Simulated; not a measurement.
# MoS2 (model structure): second-harmonic generation and kin

How strongly does MoS2 (model structure) double the frequency of light? The cell was made here by substitution or stacking, whether or not such a phase is known.

Method: DFT, PBE, plane-wave PAW, default files, scalar-relativistic, independent-particle optical response without local fields.

This is a report of a sequence of runs, with most program output left out.

## Step 1: The starting structure

The cell holds 3 atoms: 1 Mo and 2 S. Cell: a = 3.093 Å, b = 3.093 Å, c = 29.962 Å, α = 90.0°, β = 90.0°, γ = 120.0°. All Se replaced by S in a single layer of MoSe2. Vacuum lies along c. The height across the vacuum is the one that the program set for its solve, not the one typed.

## Step 2: Relaxation

Spectra hang on bond lengths, so the cell is first brought to its minimum.

This step: DFT, PBE, plane-wave PAW, default files, scalar-relativistic, relaxation.

Contents of input.yaml:

```yaml
crystal:
  lattice:
    - [3.09347742, 0.0, 0.0]
    - [-1.5467387, 2.67903003, 0.0]
    - [0.0, 0.0, 19.30763106]
  atoms:
    - { symbol: Mo, position: [0.0, 0.0, 0.50004105] }
    - { symbol: S, position: [0.33333333, 0.66666667, 0.57978623] }
    - { symbol: S, position: [0.33333333, 0.66666667, 0.42021377] }
  periodic: [true, true, false]
kpoints:
  mp_grid: { grid: [10, 10, 1] }
scf:
  occupations: { method: fermi_dirac, width: 0.05 }
hamiltonian:
  xc: pbe
  pseudopotentials: { kind: paw }
output:
  forces: true
  stress: true
relax:
  f_tol: 0.02
  max_steps: 50
  cell: {}
```

Run with:

```
> dft run input.yaml --threads 4 --pin off --max-ram 8192MiB --backend cpu --events-out ev --progress --plain --runs-dir out
```

Run time: 6.7 s. Hardware: 4 threads of Intel Xeon Platinum 8375C at 2.90GHz (Ice Lake), shared host; peak memory 0.57 GiB.

With the open boundary the program solves in a cell lengthened to 30.0 Å along the normal; volumes below are of that cell.

Step by step:

| step | energy less that of the first step (eV) | largest force component (eV/Å) | volume (Å³) |
| --- | --- | --- | --- |
| 1 | 0.0000 | 1.1100 | 248.31 |
| 2 | -0.1348 | 0.0434 | 264.26 |
| 3 | -0.1352 | 0.0435 | 262.83 |
| 4 | -0.1353 | 0.0017 | 263.18 |
| 5* | -0.1357 | 0.0018 | 263.18 |

Relaxation steps marked * repeat the geometry before them on a plane-wave basis chosen anew for their cell, so energy and pressure can jump there.

Forces are held to the 6 operations that the run works with; a distortion that breaks them can't arise in this run.

| cell as run | before | after | change |
| --- | --- | --- | --- |
| a (Å) | 3.093 | 3.185 | +3.0 % |
| b (Å) | 3.093 | 3.185 | +3.0 % |

The atoms that moved most (Å, along periodic axes as changes of fractional coordinates times the final cell, across vacuum about the mean position):

| atom | dx | dy | dz | length |
| --- | --- | --- | --- | --- |
| S2 | 0.000 | 0.000 | 0.023 | 0.023 |
| S3 | 0.000 | 0.000 | -0.022 | 0.022 |

Final coordinates:

```xyz
3
Lattice="3.1847 0.0000 0.0000 -1.5924 2.7581 0.0000 0.0000 0.0000 29.9619" Properties=species:S:1:pos:R:3
Mo    0.0000    0.0000    9.6541
S     0.0000    1.8387   11.2168
S     0.0000    1.8387    8.0913
```

The relaxation ends with a largest force component of 0.0018 eV/Å.

## Step 3: Ground state and bands

First the ground state: is it a metal or has it a gap?

This step: DFT, PBE, plane-wave PAW, default files, scalar-relativistic, ground state.

Contents of input.yaml:

```yaml
crystal:
  lattice:
    - [3.1847449197, -5.9e-09, 0.0]
    - [-1.5923724547, 2.758070008, 0.0]
    - [0.0, 0.0, 18.13]
  atoms:
    - { symbol: Mo, position: [0.0, 0.0, 0.5000000411] }
    - { symbol: S, position: [0.3333333333, 0.6666666667, 0.5861968838] }
    - { symbol: S, position: [0.3333333333, 0.6666666667, 0.4138031162] }
kpoints:
  mp_grid: { grid: [10, 10, 1] }
  band_path:
    path:
      - [0.0, 0.0, 0.0]
      - [0.5, 0.0, 0.0]
      - [0.33333333, 0.33333333, 0.0]
      - [0.0, 0.0, 0.0]
    npoints: 20
scf:
  occupations: { method: fermi_dirac, width: 0.05 }
  n_extra_bands: 7
hamiltonian:
  xc: pbe
  pseudopotentials: { kind: paw }
output:
  forces: true
  stress: true
  populations: true
  write_bands: true
```

Run time: 2.3 s. Hardware: 4 threads; peak memory 0.49 GiB.

This step gave:

- free energy: -6762.8161 eV
- Fermi energy: 0.3779 eV
- gap by band count: 1.794 eV
- electrons: 26
- symmetry operations: 12
- gap on the path: 1.656 eV
- least direct gap on the path: 1.675 eV

There is a gap, 1.66 eV on the path.

## Step 4: Spectrum

With the density converged, the vertical transitions are summed over the zone.

This step: DFT, PBE, plane-wave PAW, default files, scalar-relativistic, independent-particle optical response without local fields.

input.yaml, the sections that differ from step 3:

```yaml
kpoints:
  mp_grid: { grid: [10, 10, 1] }
scf:
  occupations: { method: fixed }
output:
  optics:
    e_range: [0, 10]
    de: 0.05
    sigma: 0.1
    nscf_kmesh: { grid: [18, 18, 1] }
    bands: { spectra_wanted_up_to: 10 }
# crystal, hamiltonian: as in step 3
```

It took 11 s on 4 threads; peak memory 0.88 GiB.

Read-outs, printed or worked out from the files:

- static polarisability along x: 7.335 Å
- onset (0.5 % absorbance, or the direct gap if higher): 1.675 eV
- strongest absorbance peak: 2.850 eV
- peak absorbance: 29.40 %
- least direct gap on the mesh: 1.675 eV
- bands summed: 32
- spectra valid up to: 13.12 eV
- program's estimate of the k-sum error in Im epsilon: 0.08 %
- electrons in the f-sum: 18.47

The absorbance of the free sheet, E ∥ x or y has structure finer than the step of the table below, so its rows give means over 0.5 eV, whole bins alone (the curve runs from 0 to 10 eV). Peaks (eV: height): 2.85: 29.4, 4.35: 18.9, 6.25: 16.3, 7.70: 9.85.

Table of absorbance of the free sheet, E ∥ x or y by photon energy; means over each step:

photon energy (eV), absorbance of the free sheet, E ∥ x or y (%) and a bar:
```
      1.0        0.0 
      1.5        0.7 #
      2.0        4.6 #######
      2.5       13.1 ####################
      3.0       19.8 ##############################
      3.5       14.9 ######################
      4.0       15.0 #######################
      4.5       16.7 #########################
      5.0       15.5 #######################
      5.5       12.6 ###################
      6.0       14.8 ######################
      6.5       11.2 #################
      7.0        8.8 #############
      7.5        9.0 ##############
      8.0        4.7 #######
      8.5        4.4 #######
      9.0        8.2 ############
      9.5        9.2 ##############
```

## Step 5: Second-order susceptibility

Perturbation theory gives the static χ(2) as a third derivative of the energy, with local fields and without empty bands; it vanishes with a centre of inversion.

This step: DFT, PBE, plane-wave PAW, default files, scalar-relativistic, static second-order response by perturbation theory.

input.yaml, the sections that differ from step 4:

```yaml
crystal:
  lattice:
    - [3.1847449197, -5.9e-09, 0.0]
    - [-1.5923724547, 2.758070008, 0.0]
    - [0.0, 0.0, 18.13]
  atoms:
    - { symbol: Mo, position: [0.0, 0.0, 0.5000000411] }
    - { symbol: S, position: [0.3333333333, 0.6666666667, 0.5861968838] }
    - { symbol: S, position: [0.3333333333, 0.6666666667, 0.4138031162] }
  periodic: [true, true, false]
dielectric:
  raman: true
# kpoints, scf, hamiltonian: as in step 4
# output: removed
```

Wall time 4.9 min (4 threads); peak memory 2.6 GiB.

Numbers from this step:

```
largest chi(2) component at low energy : 10.79 nm pm/V
```

Static second-order susceptibility; symmetry ties some of these components together, cell value times cell height. Chi2, by row:

| component | χ(2) (nm·pm/V) |
| --- | --- |
| xxy | -10.79 |
| yyy | 10.79 |

## Step 6: What came out

```
gap on the path                                                      : 1.66 eV
least direct gap on the path                                         : 1.68 eV
static polarisability along x                                        : 7.34 Å
onset (0.5 % absorbance, or the direct gap if higher)                : 1.68 eV
strongest absorbance peak                                            : 2.85 eV
peak absorbance                                                      : 29.4 %
largest chi(2) component at low energy (second-order susceptibility) : 10.8 nm pm/V
```

The largest component at low energy is 10.8 nm pm/V. In the base spectrum excitons and phonon-assisted transitions are missing, and so are local fields; PBE gaps are as a rule too small, which pulls the onset down and the polarisability up. In the base run ε includes the program's bounded estimate of what the bands above those summed add. In the base run the cell is 18.1 Å high, and the in-plane polarisability is (ε − 1) times that height over 4π; a run in another cell uses its own height.

[Logs are printed without paths, hosts, clocks, repeated set-up lines and the standing remarks that a program may print on its own settings, such as how far it seeks lower states.]

[Hosts, paths, dates, database ids (printed as entryN), source tags and the programs' standing remarks are cut or masked in the printed files.]
